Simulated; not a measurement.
## RaF2: what the settings do to the optical spectrum

Aim: to see which settings the spectrum of RaF2 depends on, and what each costs. The cell comes from an older database entry, whose edges can differ from later determinations, mostly by under a per cent.

Program: an electronic-structure code. Level of theory: DFT, PBE, plane-wave PAW, default files, scalar-relativistic, independent-particle optical response without local fields. Results are calculated unless marked as measured.

Report form: the programs' logs are mostly left out.

The database entry behind the starting cell is an old determination (1936), so it need not match the best structure at ambient conditions.

## (1) The starting structure

Symmetry: Fm-3m, No. 225, cubic system. The conventional cell has a = 6.368 Å, b = 6.368 Å, c = 6.368 Å, α = 90.00°, β = 90.00°, γ = 90.00°. Nearest to Ra lie 8 F at 2.76 Å. Nearest to F lie 4 Ra at 2.76 Å. Farther neighbours and most contacts between anions are not listed.

## (2) Spectrum

With the density converged, the vertical transitions are summed over the zone.

input.yaml reads:

```yaml
crystal:
  lattice:
    - [0.0, 3.184, 3.184]
    - [3.184, 0.0, 3.184]
    - [3.184, 3.184, 0.0]
  atoms:
    - { symbol: Ra, position: [0.0, 0.0, 0.0] }
    - { symbol: F, position: [0.75, 0.75, 0.75] }
    - { symbol: F, position: [0.25, 0.25, 0.25] }
kpoints:
  mp_grid: { grid: [6, 6, 6] }
scf:
  occupations: { method: fixed }
hamiltonian:
  xc: pbe
  pseudopotentials: { kind: paw }
output:
  optics:
    e_range: [0, 40]
    de: 0.05
    sigma: 0.15
    nscf_kmesh: { grid: [8, 8, 8] }
    bands: auto
```

Run with:

```sh
> dft run input.yaml --threads 2 --pin off --max-ram 5120MiB --backend cpu --events-out ev --progress --plain --runs-dir out
```

It took 36 s on 2 threads of Arm Neoverse V2, shared host; peak memory 0.89 GiB; 70 s of CPU time.

Read-outs, printed or worked out from the files:

| Property | Result |
| --- | --- |
| electronic dielectric constant ε∞, mean over x, y and z (by symmetry where fewer were run) | 2.602 |
| absorption onset, first axis (α over 10⁴ cm⁻¹, or the direct gap if that lies higher) | 6.234 eV |
| main peak of Im epsilon, first axis | 16.46 eV |
| centre of weight of the strongest loss peak in the window | 21.35 eV |
| least direct gap on the mesh | 6.234 eV |
| bands summed | 77 |
| spectra valid up to | 48.53 eV |
| program's estimate of the k-sum error in Im epsilon | 0.06 % |
| electrons in the f-sum | 31.69 |

Table of Im ε, any direction by photon energy; read off at these points:

| photon energy (eV) | Im ε, any direction |
| --- | --- |
| 5.0 | 0 |
| 6.0 | 0.00136 |
| 7.0 | 0.471 |
| 8.0 | 1.02 |
| 9.0 | 1.20 |
| 10.0 | 4.00 |
| 11.0 | 2.70 |
| 12.0 | 0.690 |
| 13.0 | 2.54 |
| 13.3 | 3.36 |
| 14.0 | 2.91 |
| 14.3 | 3.55 |
| 15.0 | 1.28 |
| 16.0 | 3.15 |
| 16.5 | 3.99 |
| 17.0 | 2.81 |
| 17.2 | 3.18 |
| 18.0 | 0.635 |
| 19.0 | 2.68 |
| 20.0 | 1.51 |
| 21.0 | 0.651 |
| 22.0 | 0.671 |
| 23.0 | 0.815 |
| 24.0 | 0.723 |
| 25.0 | 0.563 |
| 26.0 | 0.311 |
| 27.0 | 0.204 |
| 28.0 | 0.258 |
| 29.0 | 0.333 |
| 30.0 | 0.307 |
| 31.0 | 0.314 |
| 32.0 | 0.298 |
| 33.0 | 0.298 |
| 34.0 | 0.260 |
| 35.0 | 0.187 |
| 36.0 | 0.206 |
| 37.0 | 0.130 |
| 38.0 | 0.122 |
| 39.0 | 0.107 |
| 40.0 | 0.112 |

## (3) All-electron LAPW

The same functional with all electrons and no frozen core.

This step: DFT, PBE, all-electron LAPW, scalar-relativistic, independent-particle optical response without local fields.

input.yaml, the sections that differ from step 2:

```yaml
hamiltonian:
  xc: pbe
  pseudopotentials: { kind: all_electron, lapw: {} }
output:
  optics:
    e_range: [0, 20]
    de: 0.05
    sigma: 0.15
    nscf_kmesh: { grid: [11, 11, 11] }
    bands: { spectra_wanted_up_to: 20 }
# crystal, kpoints, scf: as in step 2
```

The job ended after 29 s (2 threads; peak memory 0.42 GiB; 57 s of CPU time).

Numbers from this step:

- electronic dielectric constant ε∞, mean over x, y and z (by symmetry where fewer were run): 2.551
- least direct gap on the mesh: 6.235 eV
- bands summed: 65
- spectra valid up to: 34.48 eV
- electrons in the f-sum: 28.71

The sum runs over mesh points 0.16 Å⁻¹ apart with no interpolation, so peaks are partly noise of the mesh and static values carry its error.

The runs together. Table of Im ε by photon energy; read off at these points:

| photon energy (eV) | base run | all-electron LAPW |
| --- | --- | --- |
| 4.0 | 0 | 0 |
| 6.0 | 0.00136 | 0.00273 |
| 8.0 | 1.02 | 1.16 |
| 10.0 | 4.00 | 4.07 |
| 12.0 | 0.690 | 0.654 |
| 13.3 | 3.36 | 3.42 |
| 14.0 | 2.91 | 2.89 |
| 14.3 | 3.55 | 3.51 |
| 16.0 | 3.15 | 3.23 |
| 16.5 | 3.99 | 4.19 |
| 17.2 | 3.18 | 3.07 |
| 18.0 | 0.635 | 0.658 |
| 20.0 | 1.51 | 1.56 |
| 22.0 | 0.671 | - |
| 24.0 | 0.723 | - |
| 26.0 | 0.311 | - |
| 28.0 | 0.258 | - |
| 30.0 | 0.307 | - |
| 32.0 | 0.298 | - |
| 34.0 | 0.260 | - |
| 36.0 | 0.206 | - |
| 38.0 | 0.122 | - |
| 40.0 | 0.112 | - |

ε∞ goes from 2.60 to 2.55 and the least direct gap hardly moves (6.234 to 6.235 eV), at about the same cost. This run lacks the estimate for the higher bands; the summed bands alone gave 2.58 in the other. Part of this change is the error of a sum at mesh points without interpolation, not the method.

## (4) Line shape, Fermi-Dirac derivative

Only the lines' width or shape changes, not the transitions.

This step: DFT, PBE, plane-wave PAW, default files, scalar-relativistic, independent-particle optical response without local fields.

input.yaml, the sections that differ from step 3:

```yaml
hamiltonian:
  xc: pbe
  pseudopotentials: { kind: paw }
output:
  optics:
    e_range: [0, 40]
    de: 0.05
    sigma: 0.1
    scheme: fermi_dirac
    nscf_kmesh: { grid: [8, 8, 8] }
    bands: auto
# crystal, kpoints, scf: as in step 3
```

Elapsed: 39 s, on 2 threads; peak memory 0.92 GiB; 76 s of CPU time.

This step gave:

* electronic dielectric constant ε∞, mean over x, y and z (by symmetry where fewer were run): 2.602
* main peak of Im epsilon, first axis: 16.42 eV
* centre of weight of the strongest loss peak in the window: 21.32 eV
* least direct gap on the mesh: 6.234 eV
* bands summed: 77
* spectra valid up to: 47.98 eV
* program's estimate of the k-sum error in Im epsilon: 0.08 %
* electrons in the f-sum: 31.69

The Im ε has structure finer than the step of the table below, so its rows give means over 1 eV, whole bins alone (the curve runs from 0 to 40 eV). Peaks (eV: height): base run 10.0: 4.00, 14.3: 3.55, 16.5: 3.99, 17.2: 3.18, 19.0: 2.68, 22.5: 1.18; line shape, Fermi-Dirac derivative 10.0: 3.71, 14.3: 3.37, 16.4: 3.83, 18.9: 2.61, 22.5: 1.12.

The runs together. Table of Im ε by photon energy; means over each step:

| photon energy (eV) | base run | line shape, Fermi-Dirac derivative |
| --- | --- | --- |
| 5 | 0 | 1.1e-5 |
| 6 | 0.0564 | 0.0627 |
| 7 | 0.472 | 0.472 |
| 8 | 0.920 | 0.906 |
| 9 | 1.16 | 1.20 |
| 10 | 3.16 | 3.13 |
| 11 | 2.70 | 2.66 |
| 12 | 1.20 | 1.26 |
| 13 | 2.62 | 2.60 |
| 14 | 3.18 | 3.15 |
| 15 | 1.50 | 1.56 |
| 16 | 2.93 | 2.89 |
| 17 | 2.94 | 2.91 |
| 18 | 1.04 | 1.12 |
| 19 | 2.34 | 2.29 |
| 20 | 1.42 | 1.42 |
| 21 | 0.643 | 0.649 |
| 22 | 0.699 | 0.703 |
| 23 | 0.889 | 0.889 |
| 24 | 0.746 | 0.743 |
| 25 | 0.574 | 0.573 |
| 26 | 0.329 | 0.332 |
| 27 | 0.217 | 0.218 |
| 28 | 0.234 | 0.235 |
| 29 | 0.320 | 0.320 |
| 30 | 0.300 | 0.301 |
| 31 | 0.283 | 0.284 |
| 32 | 0.286 | 0.288 |
| 33 | 0.301 | 0.299 |
| 34 | 0.268 | 0.267 |
| 35 | 0.219 | 0.219 |
| 36 | 0.208 | 0.206 |
| 37 | 0.149 | 0.150 |
| 38 | 0.131 | 0.132 |
| 39 | 0.110 | 0.110 |

ε∞ stays at 2.60, the least direct gap stays at 6.23 eV, the onset stays at 6.23 eV and the main peak goes from 16.5 to 16.4 eV, at about the same cost.

## (5) Sum at the mesh points, shifted, 8×8×8

Without k·p interpolation the sum runs over the mesh points alone, as most programs do it; it is cheaper and noisier.

Changes to input.yaml since step 4:

```diff
@@ -20,5 +20,5 @@
     de: 0.05
-    sigma: 0.1
-    scheme: fermi_dirac
-    nscf_kmesh: { grid: [8, 8, 8] }
+    sigma: 0.15
+    nscf_kmesh: { grid: [8, 8, 8], shift: [0.5, 0.5, 0.5] }
+    kdotp_interpolation: "off"
     bands: auto
```

Elapsed: 21 s, on 2 threads; peak memory 0.65 GiB.

This step gave:

| Quantity | Value |
| --- | --- |
| electronic dielectric constant ε∞, mean over x, y and z (by symmetry where fewer were run) | 2.601 |
| centre of weight of the strongest loss peak in the window | 21.36 eV |
| least direct gap on the mesh | 6.339 eV |
| bands summed | 75 |
| spectra valid up to | 48.02 eV |
| electrons in the f-sum | 31.45 |

The sum runs over mesh points 0.21 Å⁻¹ apart with no interpolation, so peaks are partly noise of the mesh and static values carry its error.

The runs together. Table of Im ε by photon energy; read off at these points:

| photon energy (eV) | base run | sum at the mesh points, shifted, 8×8×8 |
| --- | --- | --- |
| 5.0 | 0 | 0 |
| 6.0 | 0.00136 | 7.6e-4 |
| 7.0 | 0.471 | 0.486 |
| 8.0 | 1.02 | 0.961 |
| 9.0 | 1.20 | 1.19 |
| 10.0 | 4.00 | 4.03 |
| 11.0 | 2.70 | 2.75 |
| 12.0 | 0.690 | 0.709 |
| 13.0 | 2.54 | 2.54 |
| 13.3 | 3.36 | 3.35 |
| 14.0 | 2.91 | 2.95 |
| 14.3 | 3.55 | 3.56 |
| 15.0 | 1.28 | 1.28 |
| 16.0 | 3.15 | 3.08 |
| 16.4 | 3.96 | 4.10 |
| 16.5 | 3.99 | 4.07 |
| 17.0 | 2.81 | 2.82 |
| 17.2 | 3.18 | 3.19 |
| 18.0 | 0.635 | 0.687 |
| 19.0 | 2.68 | 2.65 |
| 20.0 | 1.51 | 1.42 |
| 21.0 | 0.651 | 0.690 |
| 22.0 | 0.671 | 0.674 |
| 23.0 | 0.815 | 0.832 |
| 24.0 | 0.723 | 0.709 |
| 25.0 | 0.563 | 0.595 |
| 26.0 | 0.311 | 0.282 |
| 27.0 | 0.204 | 0.176 |
| 28.0 | 0.258 | 0.259 |
| 29.0 | 0.333 | 0.319 |
| 30.0 | 0.307 | 0.289 |
| 31.0 | 0.314 | 0.319 |
| 32.0 | 0.298 | 0.284 |
| 33.0 | 0.298 | 0.319 |
| 34.0 | 0.260 | 0.292 |
| 35.0 | 0.187 | 0.191 |
| 36.0 | 0.206 | 0.204 |
| 37.0 | 0.130 | 0.129 |
| 38.0 | 0.122 | - |
| 39.0 | 0.107 | - |
| 40.0 | 0.112 | - |

ε∞ stays at 2.60, the least direct gap goes from 6.23 to 6.34 eV and the centre of weight of the strongest loss peak hardly moves (21.35 to 21.36 eV), in 59 % of the base run's time.

## (6) Settings drawn wide

Against step 2, at the same geometry, the mixing changes.

A run with unusual but legal settings.

input.yaml, the sections that differ from step 5:

```yaml
scf:
  occupations: { method: fixed }
  algorithm: density_mixing
output:
  optics:
    e_range: [0, 40]
    de: 0.05
    sigma: 0.15
    nscf_kmesh: { grid: [8, 8, 8] }
    bands: auto
# crystal, kpoints, hamiltonian: as in step 5
```

The job ended after 35 s (2 threads; peak memory 0.89 GiB).

Read-outs, printed or worked out from the files:

```
electronic dielectric constant ε∞, mean over x, y and z (by symmetry where fewer were run) : 2.602
main peak of Im epsilon, first axis                                                        : 16.46 eV
centre of weight of the strongest loss peak in the window                                  : 21.35 eV
least direct gap on the mesh                                                               : 6.234 eV
bands summed                                                                               : 77
spectra valid up to                                                                        : 48.53 eV
program's estimate of the k-sum error in Im epsilon                                        : 0.06 %
electrons in the f-sum                                                                     : 31.69
```

The runs together. The Im ε by photon energy; read off at these points:

| photon energy (eV) | base run | settings drawn wide |
| --- | --- | --- |
| 5.0 | 0 | 0 |
| 6.0 | 0.00136 | 0.00136 |
| 7.0 | 0.471 | 0.471 |
| 8.0 | 1.02 | 1.02 |
| 9.0 | 1.20 | 1.20 |
| 10.0 | 4.00 | 4.00 |
| 11.0 | 2.70 | 2.70 |
| 12.0 | 0.690 | 0.690 |
| 13.0 | 2.54 | 2.54 |
| 13.3 | 3.36 | 3.36 |
| 14.0 | 2.91 | 2.91 |
| 14.3 | 3.55 | 3.55 |
| 15.0 | 1.28 | 1.28 |
| 16.0 | 3.15 | 3.15 |
| 16.5 | 3.99 | 3.99 |
| 17.0 | 2.81 | 2.81 |
| 17.2 | 3.18 | 3.18 |
| 18.0 | 0.635 | 0.635 |
| 19.0 | 2.68 | 2.68 |
| 20.0 | 1.51 | 1.51 |
| 21.0 | 0.651 | 0.651 |
| 22.0 | 0.671 | 0.671 |
| 23.0 | 0.815 | 0.815 |
| 24.0 | 0.723 | 0.723 |
| 25.0 | 0.563 | 0.563 |
| 26.0 | 0.311 | 0.311 |
| 27.0 | 0.204 | 0.204 |
| 28.0 | 0.258 | 0.258 |
| 29.0 | 0.333 | 0.333 |
| 30.0 | 0.307 | 0.307 |
| 31.0 | 0.314 | 0.314 |
| 32.0 | 0.298 | 0.298 |
| 33.0 | 0.298 | 0.298 |
| 34.0 | 0.260 | 0.260 |
| 35.0 | 0.187 | 0.187 |
| 36.0 | 0.206 | 0.206 |
| 37.0 | 0.130 | 0.130 |
| 38.0 | 0.122 | 0.122 |
| 39.0 | 0.107 | 0.107 |
| 40.0 | 0.112 | 0.112 |

ε∞ stays at 2.60, the least direct gap stays at 6.23 eV, the onset stays at 6.23 eV and the main peak stays at 16.5 eV, at about the same cost.

## (7) Settings drawn wide

A setting or two is moved away from the usual value to see whether the spectrum cares.

input.yaml, the sections that differ from step 6:

```yaml
crystal:
  lattice:
    - [0.0, 3.184, 3.184]
    - [3.184, 0.0, 3.184]
    - [3.184, 3.184, 0.0]
  atoms:
    - { symbol: Ra, position: [0.0, 0.0, 0.0], spin: 0.2 }
    - { symbol: F, position: [0.75, 0.75, 0.75], spin: 0.2 }
    - { symbol: F, position: [0.25, 0.25, 0.25], spin: 0.2 }
scf:
  occupations: { method: cold, width: 0.005 }
  eigensolver: { kind: davidson }
magnetization:
  spin_polarized: true
# kpoints, hamiltonian, output: as in step 6
```

Elapsed: 70 s, on 2 threads; peak memory 1.2 GiB.

The Im ε has structure finer than the step of the table below, so its rows give means over 2 eV, whole bins alone (the curve runs from 0 to 40 eV). Peaks (eV: height): base run 10.0: 4.00, 14.3: 3.55, 16.5: 3.99, 17.2: 3.18, 19.0: 2.68, 22.5: 1.18; settings drawn wide 10.0: 4.00, 14.3: 3.55, 16.5: 3.99, 17.2: 3.18, 19.0: 2.68, 22.5: 1.18.

The runs together. Table of Im ε by photon energy; means over each step:

| photon energy (eV) | base run | settings drawn wide |
| --- | --- | --- |
| 4 | 0 | 0 |
| 6 | 0.125 | 0.125 |
| 8 | 0.837 | 0.837 |
| 10 | 2.67 | 2.67 |
| 12 | 1.73 | 1.73 |
| 14 | 2.90 | 2.90 |
| 16 | 2.47 | 2.47 |
| 18 | 1.83 | 1.83 |
| 20 | 1.45 | 1.45 |
| 22 | 0.726 | 0.726 |
| 24 | 0.726 | 0.726 |
| 26 | 0.352 | 0.352 |
| 28 | 0.237 | 0.237 |
| 30 | 0.306 | 0.306 |
| 32 | 0.297 | 0.297 |
| 34 | 0.264 | 0.264 |
| 36 | 0.189 | 0.189 |
| 38 | 0.132 | 0.132 |

ε∞ stays at 2.60, the least direct gap stays at 6.23 eV, the onset stays at 6.23 eV and the main peak stays at 16.5 eV, at 2.0 times the base run's time.

## (8) The ladder

Times are for 2 threads of Arm Neoverse V2, shared host. The series side by side:

| no. | run | electronic dielectric constant ε∞, mean over x, y and z (by symmetry where fewer were run) | least direct gap on the mesh (eV) | time | memory (GiB) |
| --- | --- | --- | --- | --- | --- |
| 1 | spectrum | 2.602 | 6.234 | 36 s | 0.89 |
| 2 | all-electron LAPW (k not converged) | 2.551 | 6.235 | 29 s | 0.42 |
| 3 | line shape, Fermi-Dirac derivative | 2.602 | 6.234 | 39 s | 0.92 |
| 4 | sum at the mesh points, shifted, 8×8×8 (k not converged) | 2.601 | 6.339 | 21 s | 0.65 |
| 5 | settings drawn wide | 2.602 | 6.234 | 35 s | 0.89 |
| 6 | settings drawn wide | 2.602 | 6.234 | 70 s | 1.2 |

## (9) Summary of results

- electronic dielectric constant ε∞, mean over x, y and z (by symmetry where fewer were run) (independent particles): 2.60
- absorption onset, first axis (α over 10⁴ cm⁻¹, or the direct gap if that lies higher): 6.23 eV
- main peak of Im epsilon, first axis: 16.5 eV
- centre of weight of the strongest loss peak in the window, first axis: 21.3 eV

In words: ε∞ moves most in “all-electron LAPW, against the summed bands alone” (-1 %, partly through the sum over k). It changes by under 1 % in “sum at the mesh points, shifted, 8×8×8”, “line shape, Fermi-Dirac derivative”, “settings drawn wide” and “settings drawn wide”. Absorption passes 10⁴ cm⁻¹ from the direct gap on, 6.23 eV, in the ultraviolet, so the visible is passed. Across the runs of step 8 the electronic dielectric constant ε∞, mean over x, y and z (by symmetry where fewer were run) runs from 2.551 (all-electron LAPW (k not converged)) to 2.602 (line shape, Fermi-Dirac derivative), while the wall time spans a factor of 3.3. Excitons and phonon-assisted transitions are missing, and so are local fields; PBE gaps are as a rule too small, which pulls the onset down and ε∞ up. In the base run ε includes the program's bounded estimate of what the bands above those summed add. Spin-orbit coupling is left out although heavy atoms are present.

[Logs are printed without paths, hosts, clocks, repeated set-up lines and the standing remarks that a program may print on its own settings, such as how far it seeks lower states.]

[Hosts, paths, dates, database ids (printed as entryN), source tags and the programs' standing remarks are cut or masked in the printed files.]
